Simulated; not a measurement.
**LiBr (Fm-3m):H_i (+1), local modes and isotope shifts**

Aim: the vibrational modes that H_i brings to LiBr (Fm-3m) at charge +1. Model: a cell of 54 host atoms with 1 H put in, relaxed beforehand.

Method: plane-wave PAW DFT, LDA; finite-displacement force constants among the atoms nearest to a defect, the others at rest.

## Step 1: Set-up

The cell holds 55 atoms: 27 Li, 27 Br and 1 H. Its edges and angles: a = 11.265 Å, b = 11.265 Å, c = 11.265 Å, α = 60.0°, β = 60.0°, γ = 60.0°. It derives from LiBr (space group Fm-3m). Nearest the centre at fractional (0.417, 0.583, 0.583): Br28 at 1.20 Å, H55 at 1.31 Å, Li35 at 1.63 Å, Br12 at 2.77 Å, Br30 at 2.96 Å, Br16 at 2.97 Å, Br34 at 3.05 Å, Li47 at 3.05 Å. The cell carries charge +1.

The cell's shortest repeat is 11.3 Å.

## Step 2: Vibrational modes, charge +1

Forces under small displacements give the force constants. A mode that lives on the defect needs only the atoms around it, at up to six displacements each.

The 5 atoms nearest to the defect's light atom are displaced in turn, the others stay at rest.

phon.qp1/input.yaml

```yaml
crystal:
  lattice:
    - [0.0, 7.9654109, 7.9654109]
    - [7.9654109, 0.0, 7.9654109]
    - [7.9654109, 7.9654109, 0.0]
  atoms:
    - { symbol: Li, position: [-0.00015120094, 0.00201104751, -0.00056841247] }
    - { symbol: Br, position: [0.16605579192, 0.17276266687, 0.16084652735] }
    - { symbol: Li, position: [0.00226856204, 0.00188965779, 0.33331624381] }
    - { symbol: Br, position: [0.16694945283, 0.16920649826, 0.49800531231] }
    - { symbol: Li, position: [-0.00189124189, 0.00546556889, 0.66391875066] }
    - { symbol: Br, position: [0.16319581494, 0.16496298104, 0.83606481253] }
    - { symbol: Li, position: [-0.00922784248, 0.32349424943, 0.00852165679] }
    - { symbol: Br, position: [0.16607288231, 0.5036836867, 0.16085133145] }
    - { symbol: Li, position: [0.00080465883, 0.33532614155, 0.33189916995] }
    - { symbol: Br, position: [0.16864766652, 0.49853093076, 0.49972518331] }
    - { symbol: Li, position: [-0.00191820278, 0.33586935862, 0.66390023029] }
    - { symbol: Br, position: [0.18402450134, 0.50194127739, 0.81527560621] }
    - { symbol: Li, position: [-0.00921277822, 0.6805871287, 0.00850771363] }
    - { symbol: Br, position: [0.16669538545, 0.8350535665, 0.16653662724] }
    - { symbol: Li, position: [0.00229345134, 0.6658740362, 0.33332863325] }
    - { symbol: Br, position: [0.1686571817, 0.83642888038, 0.49969883537] }
    - { symbol: Li, position: [-0.00466242466, 0.67500702817, 0.65802513416] }
    - { symbol: Br, position: [0.16327958009, 0.83900406105, 0.83598500206] }
    - { symbol: Li, position: [0.33536262978, -0.00138665779, 0.00118487638] }
    - { symbol: Br, position: [0.50141427405, 0.16911454388, 0.16374084348] }
    - { symbol: Li, position: [0.33279712932, 0.00554028046, 0.32914124164] }
    - { symbol: Br, position: [0.50485828813, 0.16497517407, 0.49441250488] }
    - { symbol: Li, position: [0.33398097653, 0.00200298871, 0.66524321602] }
    - { symbol: Br, position: [0.49961111576, 0.167577027, 0.83057893945] }
    - { symbol: Li, position: [0.34120510481, 0.32911854997, 0.00393506137] }
    - { symbol: Br, position: [0.5020531021, 0.50045036384, 0.16933892707] }
    - { symbol: Li, position: [0.33282109407, 0.33589070821, 0.3291223524] }
    - { symbol: Br, position: [0.48430319531, 0.50202425546, 0.51501944738] }
    - { symbol: Li, position: [0.33393886063, 0.30077871243, 0.66520532418] }
    - { symbol: Br, position: [0.4996144811, 0.50556084707, 0.8305694452] }
    - { symbol: Li, position: [0.33533346276, 0.66822091073, 0.00112680908] }
    - { symbol: Br, position: [0.50205498064, 0.83152157437, 0.16935483153] }
    - { symbol: Li, position: [0.32705336364, 0.67498489466, 0.32636465309] }
    - { symbol: Br, position: [0.50488128578, 0.83911916386, 0.49436645182] }
    - { symbol: Li, position: [0.33404252548, 0.70332050996, 0.66502235217] }
    - { symbol: Br, position: [0.50125689945, 0.83488178352, 0.83229727509] }
    - { symbol: Li, position: [0.66590757362, 0.00221747262, -0.00306681992] }
    - { symbol: Br, position: [0.83400078303, 0.164286945, 0.1652376897] }
    - { symbol: Li, position: [0.66827807939, 0.00207256257, 0.33097099356] }
    - { symbol: Br, position: [0.82993700908, 0.17256001263, 0.49721405699] }
    - { symbol: Li, position: [0.67017896236, -0.00143464774, 0.66643233016] }
    - { symbol: Br, position: [0.83268195493, 0.16904730687, 0.83258247968] }
    - { symbol: Li, position: [0.66591203302, 0.33828068728, -0.00304262734] }
    - { symbol: Br, position: [0.83406928106, 0.50206789448, 0.16518613607] }
    - { symbol: Li, position: [0.67700170619, 0.32363877047, 0.32228953667] }
    - { symbol: Br, position: [0.82993649395, 0.50366629097, 0.49720965618] }
    - { symbol: Li, position: [0.67296879745, 0.32911760529, 0.67214176574] }
    - { symbol: Br, position: [0.83842414001, 0.50039763605, 0.83320762808] }
    - { symbol: Li, position: [0.6673664817, 0.66876391746, -0.00151138574] }
    - { symbol: Br, position: [0.83402841791, 0.8398762556, 0.16520878647] }
    - { symbol: Li, position: [0.67706402066, 0.68049565104, 0.32221400552] }
    - { symbol: Br, position: [0.83545894648, 0.83500250754, 0.49787693948] }
    - { symbol: Li, position: [0.67012870868, 0.66820986615, 0.66642841664] }
    - { symbol: Br, position: [0.83845259632, 0.83128384339, 0.83320096913] }
    - { symbol: H, position: [0.33409683554, 0.5020042807, 0.66525135454] }
  host:
    repeats: [3, 3, 3]
    atoms:
      - { symbol: Li, position: [0.0, 0.0, 0.0] }
      - { symbol: Br, position: [0.5, 0.5, 0.5] }
total_charge: 1
basis:
  ecutwfc: 420
  xc_grid: 2
hamiltonian:
  xc: lda
kpoints:
  mp_grid: { grid: [1, 1, 1] }
scf:
  occupations: { method: fermi_dirac, width: 0.01 }
  max_iter: 60
output: {}
checkpoint:
  read: "../qp1.relax_smeared.run"
  write: "../phon.qp1.run"
  compress: false
  write_wavefunctions: false
  write_every: 100000
phonons:
  supercell: [1, 1, 1]
  displaced_sites: [11, 27, 28, 34, 54]
```

On the command line:

```bash
dft run input.yaml --threads 4 --pin off --max-ram 7536MiB --backend cpu --events-out ev --progress --plain --runs-dir out
```

Numbers of over 12 decimals in the logs are rounded to 6 here.

Output:

```text
[... repeated set-up lines and file paths are left out, and long positions are rounded to six places ...]
Engine: dft, aarch64-unknown-linux-gnu
Pseudopotentials: kind: paw
Pseudopotential: Li, paw, valence charge 3, recommended cutoff 420 eV (normal), Li.paw
Pseudopotential: Br, paw, valence charge 7, recommended cutoff 420 eV (normal), Br.paw
Pseudopotential: H, paw, valence charge 1, recommended cutoff 420 eV (normal), H.paw
Functional definition: SPW92
  exchange = slater_x
  correlation = pw_c
Crystal: 55 atoms, lattice volume = 1010.775 Å³
Basis set: ecut = 420 eV, 19795 PW (Γ), exchange–correlation on 160×160×160 points (8 copies of the dense FFT grid, shifted against one another)
Bands: 190, of which v1, the nominal top of the filled ones, is band 135 counted from 1 (134 counted from 0)
Symmetry: 1 space group operations
k-points: 1
Non-local potential: Li, projectors of the file, l = 0: 3, l = 1: 2, l = 2: 1
Non-local potential: Br, projectors of the file, l = 0: 2, l = 1: 2, l = 2: 2
Non-local potential: H, projectors of the file, l = 0: 2, l = 1: 1
PAW form: soft (Blöchl's): semilocal exchange-correlation on the pseudo side does not see the compensation charge
PAW frozen core: Br, regenerated for the run's functional, and the local potential with it (the file was generated under x = pbe(κ = 0.804, μ = 0.219515), c = pbe(β = 0.066725))
PAW one-centre angular grid: Li, 110 points (default); XC on 64 Gauss nodes
PAW one-centre angular grid: Br, 110 points (default); XC on 64 Gauss nodes
PAW one-centre angular grid: H, 110 points (default); XC on 64 Gauss nodes
Initial density: read from a saved state, or passed on in memory by an earlier SCF of this step, an earlier step, the calling program or the single point that the run made first
Initial wavefunctions: those read from a saved state, or passed on in memory by an earlier step or the calling program
Functional: x = slater, c = lda
iter 1 solved again at ethr=6.61e-12 eV; its pass at ethr=3.10e-3 eV (dr2=1.78e-8 eV) is discarded
SCF iter   1: F=—  HF=-78280.448388 eV  |F-HF|=—  |Δ(HF+E_count)|=         —  Δρ=1.14e-6  dr2=1.76e-8  ethr=6.61e-12  ⟨swp⟩=1.0  Hψ=529  notcnv=0
preconditioner: auto → Resta (q_TF=auto, 2.189 Å⁻¹)  ε∞=3.1  [insulator: Δε(μ)=4.291 eV  Ē_g=11.846 eV  σ=0.010 eV  W_gap=1.00  n_scr=168 (ndim 8)  ℏωp=17.2 eV  f_vac=0.000  D(μ)=0.00/eV (n_scr^D=0)  ε∞_Penn≈3.1]
SCF iter   2: F=—  HF=-78280.448388 eV  |F-HF|=—  |Δ(HF+E_count)|=   1.14e-9  Δρ=6.14e-7  dr2=4.34e-9  ethr=6.51e-12  ⟨swp⟩=2.0  Hψ=256  notcnv=0
SCF iter   3: F=—  HF=-78280.448388 eV  |F-HF|=—  |Δ(HF+E_count)|=  4.22e-10  Δρ=1.60e-7  dr2=4.28e-10  ethr=1.61e-12  ⟨swp⟩=2.0  Hψ=229  notcnv=0
SCF iter   4: F=-78280.448388 eV  HF=-78280.448388 eV  |F-HF|=2.91e-11  |Δ(HF+E_count)|=  1.46e-11  Δρ=2.33e-8  dr2=5.03e-12  ethr=1.00e-12  ⟨swp⟩=4.0  Hψ=703  notcnv=0
SCF 1 converged in 4 iterations: F = -78280.448388 eV  dr2 = 5.03e-12
[...]
SCF 2 converged in 7 iterations: F = -78280.448366 eV  dr2 = 3.17e-13
[...]
SCF 3 converged in 3 iterations: F = -78280.448379 eV  dr2 = 7.77e-13
[...]
SCF 4 converged in 6 iterations: F = -78280.448382 eV  dr2 = 7.02e-13
[...]
SCF 5 converged in 3 iterations: F = -78280.448382 eV  dr2 = 1.65e-12
[...]
SCF 6 converged in 7 iterations: F = -78280.448383 eV  dr2 = 3.04e-13
[...]
SCF 7 converged in 3 iterations: F = -78280.448362 eV  dr2 = 6.78e-13
[...]
SCF 8 converged in 6 iterations: F = -78280.448380 eV  dr2 = 5.17e-12
[...]
SCF 9 converged in 3 iterations: F = -78280.448382 eV  dr2 = 1.03e-12
[...]
SCF 10 converged in 6 iterations: F = -78280.448387 eV  dr2 = 2.56e-12
[...]
SCF 11 converged in 3 iterations: F = -78280.448382 eV  dr2 = 8.94e-13
[...]
SCF 12 converged in 6 iterations: F = -78280.448381 eV  dr2 = 5.08e-12
[...]
SCF 13 converged in 3 iterations: F = -78280.448380 eV  dr2 = 8.78e-13
[...]
SCF 14 converged in 6 iterations: F = -78280.448385 eV  dr2 = 5.35e-12
[...]
SCF 27 converged in 3 iterations: F = -78280.448371 eV  dr2 = 7.29e-13
[...]
SCF 28 converged in 6 iterations: F = -78280.448380 eV  dr2 = 7.06e-13
[...]
SCF 29 converged in 3 iterations: F = -78280.448384 eV  dr2 = 1.82e-12
[...]
SCF 30 converged in 7 iterations: F = -78280.448373 eV  dr2 = 3.09e-13
[...]
SCF 31 converged in 3 iterations: F = -78280.448372 eV  dr2 = 7.28e-13
SCF converged after 4 iterations
Free energy (F): -78280.448388 eV
Harris-Foulkes:  -78280.448388 eV  (|F-HF|=2.91e-11)
Internal energy: -78280.448388 eV  (E = F + TS)
E sigma→0 (E₀):  -78280.448388 eV
Fermi energy:    5.000598 eV
--- Per-component energies (eV) ---
  E_band       = -2549.238412
  E_kinetic    = 4264.213587
  E_local      = -7967.982331  (includes V_loc(G=0)·N_el)
  E_nonlocal   = 1053.041842
  E_hartree    = 1997.428620
  E_xc         = -7381.205074
  E_vxc        = -3256.744262  (∫ρ·V_xc dr)
  E_paw        = -58836.960993  (= ΣΔE_a)
  E_vpaw       = -636.623733  (= ΣTr[D̂ρ^β])
  E_aug_tail   = -0.000824  (compensation charges beyond the density's cutoff)
  E_ewald      = -11414.559021
  E_core_change = 5.575805  (= ΣΔE_core)
  E_smearing   = -0.000000  (= −TS)
  E_closure    = -0.000000  (closes the sum)
  E_deformation_potential = 11.777705  (in the stress; not in F)
  Σ components = -78280.448388   (vs F -78280.448388, Δ=0.00e0)
--- Forces (eV/Å), atoms counted from 1 ---
  atom   1  Li     0.00130212    -0.00047358    -0.00105745
  atom   2  Br    -0.00061343     0.00154642    -0.00022003
  [... 9 atoms left out ...]
  atom  12  Br    -0.00245773     0.00013760     0.00410040
  [... 3 atoms left out ...]
  atom  16  Br    -0.00123364     0.00000452    -0.00010872
  [... 11 atoms left out ...]
  atom  28  Br     0.00046818    -0.00067134     0.00007897
  [... 1 atom left out ...]
  atom  30  Br    -0.00133077    -0.00168491    -0.00178234
  [... 2 atoms left out ...]
  atom  33  Li    -0.00128524    -0.00286649     0.00039342
  atom  34  Br    -0.00046143    -0.00047425    -0.00031895
  atom  35  Li     0.00183323     0.00175284     0.00109110
  [... 11 atoms left out ...]
  atom  47  Li     0.00051125     0.00301630    -0.00027171
  [... 3 atoms left out ...]
  atom  51  Li     0.00038377    -0.00010917     0.00386363
  [... 3 atoms left out ...]
  atom  55  H     -0.00016788     0.00009866    -0.00219694
  max |Σ_I F_I| component: 5.51e-8 eV/Å
--- Band table (eV) ---
  k-point 0: bands = ["-40.5394", "-40.5386", "-40.4730", "-40.4729", [... 182 left out ...] "12.1878", "12.1993", "12.2619", "12.2703"]
--- Phonons: 30 displaced members + reference (amplitude 0.0025 Å, Σ member SCF iterations 141) ---
  symmetry images taken by strict's conditions (phonons.symmetry_images: auto; settled by no image being taken that strict refuses)
  force constants formed among 5 of 55 sites (Br 11, Br 27, Li 28, Li 34, H 54); the other 50 at rest. The modes move the named sites alone.
  the frequencies, the zero-point energy and the sums are of the block with the acoustic sum rule laid on its rows. Row sums over every site: 7.0e-5 eV/Å² at the most
  transpose residual: 7.8e-5 eV/Å²
  largest component of a force at the reference: 4.1e-3 eV/Å on a named site, 5.0e-3 eV/Å on a site at rest
  frequencies among the named sites at Γ of the cell (cm⁻¹): 46.65 70.49 73.26 78.08 78.79 200.16 200.77 209.14 276.89 296.26 296.79 314.88 616.27 791.53 1131.62
  unstable modes among the named sites: 0
  frequencies as built, with no sum rule (cm⁻¹): 46.65 70.49 73.26 78.08 78.79 200.16 200.77 209.14 276.89 296.26 296.78 314.89 616.28 791.53 1131.62
  zero-point energy: 0.290221 eV/cell   skipped modes (ω ≤ 0): 0
  not written: the harmonic force-constant file, the file of eigenvectors (these modes' are written with the force constants), the density of states and the dispersion, which are of every site
```

The job ended after 3 min (4 threads of Arm Neoverse N1, shared host; peak memory 0.95 GiB).

In the SCF lines HF is the Harris–Foulkes energy and dr2 the Hartree energy of the density residual, in eV; the loop may stop once dr2 is under the threshold and the program's other checks hold. Hψ counts applications of the Hamiltonian.

Frequencies (cm⁻¹): 47, 70, 73, 78, 79, 200, 201, 209, 277, 296, 297, 315, 616, 792, 1132.

The highest modes, neighbours within 0.3 cm⁻¹ together, with the atoms that hold the largest share of the mass-weighted motion:

| mode (cm⁻¹) | modes | mostly on | share |
| --- | --- | --- | --- |
| 1132 | 1 | H55 | 0.98 |
| 792 | 1 | H55 | 0.98 |
| 616 | 1 | H55 | 0.99 |
| 315 | 1 | 2 Li atoms | 1.00 |
| 297 | 1 | Li29 | 0.87 |
| 296 | 1 | Li35 | 0.87 |
| 277 | 1 | 2 Li atoms | 0.98 |
| 209 | 1 | 2 Br atoms | 1.00 |
| 201 | 1 | 2 Li atoms | 1.00 |
| 200 | 1 | 2 Li atoms | 1.00 |
| 79 | 1 | 2 Br atoms | 0.99 |
| 78 | 1 | 2 Br atoms | 1.00 |

Displacements in the mode at 1132 cm⁻¹, the longest set to 1:

| atom | x | y | z |
| --- | --- | --- | --- |
| H55 | 0.71 | 0.00 | -0.71 |
| Li35 | 0.02 | 0.00 | -0.02 |
| Li29 | 0.02 | 0.00 | -0.02 |

The same force constants with one atom's mass changed (harmonic; one of equivalent atoms and modes; a selection: the three modes with most weight on each atom were tried, and rows pass where the shift fits the atom's share). 0.113 u is the muon, whose zero-point motion makes the harmonic value poor.

| atom | mass (u) | new mass (u) | mode (cm⁻¹) | with the new mass (cm⁻¹) | old over new |
| --- | --- | --- | --- | --- | --- |
| H55 | 1.008 | 0.113 | 1132 | 3349 | 0.338 |
| H55 | 1.008 | 0.113 | 792 | 2340 | 0.338 |
| H55 | 1.008 | 0.113 | 616 | 1830 | 0.337 |
| H55 | 1.008 | 2.014 | 1132 | 808 | 1.401 |
| H55 | 1.008 | 2.014 | 792 | 566 | 1.397 |
| H55 | 1.008 | 2.014 | 616 | 438 | 1.407 |
| H55 | 1.008 | 3.016 | 1132 | 666 | 1.698 |
| H55 | 1.008 | 3.016 | 792 | 470 | 1.685 |
| H55 | 1.008 | 3.016 | 616 | 360 | 1.712 |

## Step 3: What came out

* atoms displaced: 5
* highest modes: 1132, 792, 616, 315 cm⁻¹
* highest mode lies on: H55, share 0.98

The highest mode among the displaced atoms lies at 1132 cm⁻¹, with a share of 0.98 on H55. More than 3 % above the host's highest zone-centre mode (347 cm⁻¹, from a linear-response run of the host's unit cell, which may be at another functional or a lower cutoff, so it is good to some per cent) lie 1132 cm⁻¹ (H55), 792 cm⁻¹ (H55), 616 cm⁻¹ (H55). A mode above the host's spectrum can't spread into the crystal, and holding atoms can only lower the highest mode, so that one is local unless the host has higher modes off the zone centre. In the relaxed cell the nearest neighbours of H55 are Br12 at 1.69 Å, Br28 at 1.69 Å and Li35 at 2.27 Å. Deuterium moves the 1132 cm⁻¹ mode to 808 cm⁻¹, a ratio of 1.401 against √2 = 1.414 for a hydrogen on a fixed wall. Limits: harmonic modes at zero temperature, the far atoms held, one cell of 55 atoms sampled at the zone centre, and LDA's own bond lengths, which move frequencies by a few per cent.

[Logs are printed without paths, hosts, clocks, repeated set-up lines and the standing remarks that a program may print on its own settings, such as how far it seeks lower states.]

[Hosts, paths, dates, database ids (printed as entryN), source tags and the programs' standing remarks are cut or masked in the printed files.]

[For some hosts the program warned that the k-mesh of the response run may be too coarse for force constants and the static dielectric constant; such warnings are not shown here.]
